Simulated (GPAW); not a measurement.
# Diamond (Fd-3m, 2 atoms a cell): G0W0 with GPAW, start to end

How does a plane-wave GW calculation on Diamond (Fd-3m, 2 atoms a cell) run from the first input to the gap?

Method: LDA and many-body steps on it, plane waves, in GPAW 26.7.0.

**Experimental background.**

- Gap 5.47 eV: experimental band gap used as input; bulk crystal (quoted in “Enhanced Electron Emission Performance and Air‐Surface Stability in ScO‐Terminated Diamond for Thermionic Energy Converters”, 2024, pmc:11600692).

- Gap 5.5 eV: band gap, experimental literature value; bulk crystal (quoted in “Fermi level pinning by defects can explain the large reported carbon 1s binding energy variations in diamond”, 2019, arxiv:1902.02958).

This is a report of a sequence of runs, with most program output left out.

## 1. Set-up

The structure is cubic, space group Fd-3m (No. 227). Conventional cell: a = 3.567 Å, b = 3.567 Å, c = 3.567 Å, α = 90.00°, β = 90.00°, γ = 90.00°. C has 4 C at 1.54 Å nearest.

The cell and positions come from the Crystallography Open Database and are kept as given unless a step says otherwise.

## 2. Ground state

This step: GPAW 26.7.0; DFT, LDA, plane waves, PAW.

The ground-state density comes first.

run.py reads:

```python
import json
import numpy as np
from gpaw.mpi import world
from ase import Atoms
from gpaw import GPAW, PW, FermiDirac

atoms = Atoms(['C', 'C'],
    cell=[[0.0000000000, 1.7833700000, 1.7833700000],
      [1.7833700000, 0.0000000000, 1.7833700000],
      [1.7833700000, 1.7833700000, 0.0000000000]],
    scaled_positions=[[0.0000000000, 0.0000000000, 0.0000000000],
      [0.2500000000, 0.2500000000, 0.2500000000]],
    pbc=(True, True, True))
calc = GPAW(mode=PW(600),
    xc='LDA',
    kpts={'size': (12, 12, 12), 'gamma': True},
    occupations=FermiDirac(0.001),
    nbands=-7,
    convergence={'density': 1e-6, 'bands': -3},
    maxiter=100,
    txt='gs.txt')
atoms.calc = calc
res = {'energy': atoms.get_potential_energy()}
kpts = calc.get_ibz_k_points()
res['kpts'] = kpts
res['eigenvalues'] = [calc.get_eigenvalues(kpt=k) for k in range(len(kpts))]
res['n_electrons'] = calc.get_number_of_electrons()
calc.write('gs.gpw')

if world.rank == 0:
    with open('result.json', 'w') as f:
        json.dump(res, f, default=lambda x: x.tolist())
```

Started as:

```console
$ mpirun -n 8 gpaw python run.py
```

Wall time 2.8 s (8 MPI ranks of Intel Xeon 6975P-C (Granite Rapids), shared host); peak memory 1.1 GiB.

This step gave:

```
total energy               : -20.26 eV
gap                        : 4.126 eV
k of the valence top       : 0, 0, 0
k of the conduction bottom : 0.3333, 0.3333, 0
least direct gap           : 5.548 eV
```

The gap is indirect, with the least direct gap 1.42 eV higher.

## 3. Bands along the symmetry lines

Levels along a band path, at the cheap level, show where the edges lie and whether the meshes to come will hold them.

run.py reads:

```python
import json
import numpy as np
from gpaw.mpi import world
from gpaw import GPAW

path = [[0.000000, 0.000000, 0.000000],
    [0.062500, 0.000000, 0.062500],
    [0.125000, 0.000000, 0.125000],
    [0.187500, 0.000000, 0.187500],
    [0.250000, 0.000000, 0.250000],
    [0.312500, 0.000000, 0.312500],
    [0.375000, 0.000000, 0.375000],
    [0.437500, 0.000000, 0.437500],
    [0.500000, 0.000000, 0.500000],
    [0.515625, 0.031250, 0.515625],
    [0.531250, 0.062500, 0.531250],
    [0.546875, 0.093750, 0.546875],
    [0.562500, 0.125000, 0.562500],
    [0.578125, 0.156250, 0.578125],
    [0.593750, 0.187500, 0.593750],
    [0.609375, 0.218750, 0.609375],
    [0.625000, 0.250000, 0.625000],
    [0.375000, 0.375000, 0.750000],
    [0.328125, 0.328125, 0.656250],
    [0.281250, 0.281250, 0.562500],
    [0.234375, 0.234375, 0.468750],
    [0.187500, 0.187500, 0.375000],
    [0.140625, 0.140625, 0.281250],
    [0.093750, 0.093750, 0.187500],
    [0.046875, 0.046875, 0.093750],
    [0.000000, 0.000000, 0.000000],
    [0.062500, 0.062500, 0.062500],
    [0.125000, 0.125000, 0.125000],
    [0.187500, 0.187500, 0.187500],
    [0.250000, 0.250000, 0.250000],
    [0.312500, 0.312500, 0.312500],
    [0.375000, 0.375000, 0.375000],
    [0.437500, 0.437500, 0.437500],
    [0.500000, 0.500000, 0.500000],
    [0.500000, 0.468750, 0.531250],
    [0.500000, 0.437500, 0.562500],
    [0.500000, 0.406250, 0.593750],
    [0.500000, 0.375000, 0.625000],
    [0.500000, 0.343750, 0.656250],
    [0.500000, 0.312500, 0.687500],
    [0.500000, 0.281250, 0.718750],
    [0.500000, 0.250000, 0.750000],
    [0.500000, 0.218750, 0.718750],
    [0.500000, 0.187500, 0.687500],
    [0.500000, 0.156250, 0.656250],
    [0.500000, 0.125000, 0.625000],
    [0.500000, 0.093750, 0.593750],
    [0.500000, 0.062500, 0.562500],
    [0.500000, 0.031250, 0.531250],
    [0.500000, 0.000000, 0.500000]]
calc = GPAW('gs.gpw').fixed_density(kpts=path,
    symmetry='off',
    nbands=14,
    convergence={'bands': 10},
    txt='bands.txt')
res = {}
kpts = calc.get_ibz_k_points()
res['kpts'] = kpts
res['eigenvalues'] = [calc.get_eigenvalues(kpt=k) for k in range(len(kpts))]
res['n_electrons'] = calc.get_number_of_electrons()

if world.rank == 0:
    with open('result.json', 'w') as f:
        json.dump(res, f, default=lambda x: x.tolist())
```

Started as:

```console
$ mpirun -n 8 gpaw python run.py
```

It took 2.6 s on 8 MPI ranks; peak memory 1.1 GiB.

Numbers from this step:

```
gap                        : 4.102 eV
k of the valence top       : 0, 0, 0
k of the conduction bottom : 0.375, 0, 0.375
least direct gap           : 5.548 eV
```

The gap is 4.102 eV, −0.024 eV from the run before at this level.

Electronic bands along the path, in eV, zero at the top of the highest filled band; v1 is the highest filled band, c1 the lowest empty one:

```
    point      v4      v3     v2     v1     c1     c2     c3     c4
        Γ  -21.32    0.00   0.00   0.00   5.55   5.55   5.55  13.55
  halfway  -19.04   -4.41  -4.12  -4.12   4.42  10.19  11.49  11.49
        X  -12.62  -12.62  -6.29  -6.29   4.71   4.71  16.63  16.63
  halfway  -12.52  -12.36  -7.58  -6.05   4.94   6.61  15.96  16.31
        U  -12.78  -11.60  -9.36  -5.36   5.62  10.66  14.24  15.54
jump to K  -12.78  -11.60  -9.36  -5.36   5.62  10.66  14.24  15.54
  halfway  -18.77   -6.43  -5.56  -1.74   8.09   8.62   9.99  13.64
        Γ  -21.32    0.00   0.00   0.00   5.55   5.55   5.55  13.55
  halfway  -19.61   -6.54  -1.74  -1.74   7.73   7.73   8.19  14.60
        L  -15.49  -13.37  -2.79  -2.79   8.39   8.39   9.01  15.42
  halfway  -14.48  -12.33  -6.26  -4.69   8.18   9.45  13.04  14.72
        W  -11.79  -11.79  -8.36  -8.36  10.45  10.45  12.34  12.34
  halfway  -12.27  -12.27  -7.33  -7.33   6.81   6.81  15.44  15.44
        X  -12.62  -12.62  -6.29  -6.29   4.71   4.71  16.63  16.63
```

## 4. Empty states on the mesh, 8×8×8 mesh, 178 bands

The sums over transitions need many empty states on a uniform mesh; this step solves for them.

run.py reads:

```python
import json
import numpy as np
from gpaw.mpi import world
from gpaw import GPAW

calc = GPAW('gs.gpw').fixed_density(kpts={'size': (8, 8, 8), 'gamma': True},
    parallel={'domain': 1, 'band': 1},
    txt='nscf.txt')
calc.diagonalize_full_hamiltonian(nbands=178)
calc.write('full.gpw', mode='all')
res = {}
kpts = calc.get_ibz_k_points()
res['kpts'] = kpts
res['eigenvalues'] = [calc.get_eigenvalues(kpt=k) for k in range(len(kpts))]
res['n_electrons'] = calc.get_number_of_electrons()

if world.rank == 0:
    with open('result.json', 'w') as f:
        json.dump(res, f, default=lambda x: x.tolist())
```

Started as:

```console
$ mpirun -n 8 gpaw python run.py
```

Wall time 2.8 s (8 MPI ranks); peak memory 1.1 GiB; 20 s of CPU time.

This step gave:

```yaml
gap: 4.102 eV
k_of_the_valence_top: 0, 0, 0
k_of_the_conduction_bottom: 0.375, 0.375, 0
least_direct_gap: 5.548 eV
k_points_computed: 29
lowest_point_of_the_top_converged_band_above_the_valence_top: 331.5110 eV
```

On this mesh the gap is 4.102 eV.

## 5. Screening and self-energy, 8×8×8 mesh, 78 bands, screening to 210 eV

Now the one-shot GW correction: screening in the RPA, then the self-energy of the levels asked for.

This step: G0W0 on LDA, plane waves, PAW.

run.py reads:

```python
import json
import numpy as np
from gpaw.mpi import world
from gpaw.response.g0w0 import G0W0

gw = G0W0('full.gpw',
    filename='gw',
    kpts=[0, 12],
    bands=(2, 6),
    ecut=210,
    nbands=78,
    integrate_gamma='WS',
    ppa=True)
gw.calculate()
res = {mode: {k: v for k, v in r.items() if k != 'sigma_eskwn'}
       for mode, r in gw.all_results.items()}

if world.rank == 0:
    with open('result.json', 'w') as f:
        json.dump(res, f, default=lambda x: x.tolist())
```

Started as:

```console
$ mpirun -n 8 gpaw python run.py
```

Run time: 24 s. Hardware: 8 MPI ranks; peak memory 1.7 GiB.

This step gave:

```
G0W0 gap on the points computed              : 5.411 eV
least direct G0W0 gap on the computed points : 7.308 eV
Z at the valence top                         : 0.8292
Z at the conduction bottom                   : 0.8407
starting gap on the mesh                     : 4.102 eV
k of the valence top                         : 0, 0, 0
k of the conduction bottom                   : 0.375, 0.375, 0
```

The gap on the mesh goes from 4.10 eV to 5.41 eV, a correction of +1.31 eV. The start differs from the 4.13 eV found before because the two sample other k points.

Limits: finite bands, cutoff and mesh. v1 is the top filled band, c1 the lowest empty one. The levels before and after the correction (eV, zero at the valence-band top of each column):

```
           conduction bottom  valence top
Kohn-Sham               4.10         0.00
     G0W0               5.41         0.00
```

```
                           level  energy (eV)
Kohn-Sham                Γ v2-v1        0.000
Kohn-Sham                Γ c1-c2        5.548
Kohn-Sham  (0.375 0.375 0) v2-v1       -5.736
Kohn-Sham     (0.375 0.375 0) c1        4.102
Kohn-Sham     (0.375 0.375 0) c2        6.653
     G0W0                Γ v2-v1        0.000
     G0W0                Γ c1-c2        7.308
     G0W0  (0.375 0.375 0) v2-v1       -6.122
     G0W0     (0.375 0.375 0) c1        5.411
     G0W0     (0.375 0.375 0) c2        7.980
```

## 6. Where the time went

Times are wall times on 8 MPI ranks of Intel Xeon 6975P-C (Granite Rapids), shared host, good to a factor of about two.

```
                          step   time  share  memory (GiB)
                  ground state  2.8 s    9 %           1.1
bands along the symmetry lines  2.6 s    8 %           1.1
      empty states on the mesh  2.8 s    9 %           1.1
     screening and self-energy   24 s   75 %           1.7
```

## 7. Summary of results

```
LDA gap              : 4.10 eV, indirect
G0W0 gap on the mesh : 5.41 eV
GW settings          : 8×8×8 mesh, 78 bands, screening to 210 eV, Godby-Needs plasmon pole
known limits         : not at the basis limit
```

G0W0 moves the gap on the mesh from 4.10 eV to 5.41 eV (+1.31 eV), with Z of 0.83 and 0.84 at the edges. Only 2 of the mesh's irreducible points were corrected, so a valley elsewhere could overtake. The dearest step here is «screening and self-energy». Against experiment, by G0W0@LDA: the gap of 5.41 eV lies −0.06 eV from the measured 5.47 eV (kind not stated, quoted 2024); the gap of 5.41 eV lies −0.09 eV from the measured 5.5 eV (kind not stated, quoted 2019). The calculation has static nuclei and no excitons; a measured gap holds zero-point and thermal motion, which mostly lowers it. Bands and cutoff are finite, so the gap is not at the basis limit. The miss can reach some tenths of an eV and take either sign; the mesh is an error of its own. These stock PAW sets were not made for GW. In the G0W0 run levels were corrected at 2 k points alone, so a gap called «on the mesh» is the least over those, and an edge elsewhere would be missed.

[Paths, hosts, dates, memory and timing lines, banners, echoed tables and standing remarks are left out of the program output.]

[Logs are printed without paths, hosts, clocks, repeated set-up lines and the standing remarks that a program may print on its own settings, such as how far it seeks lower states.]

[Runs of the session that timed out or met a known fault of the program may be left out.]

[Hosts, paths, dates, database ids (printed as entryN), source tags and the programs' standing remarks are cut or masked in the printed files.]
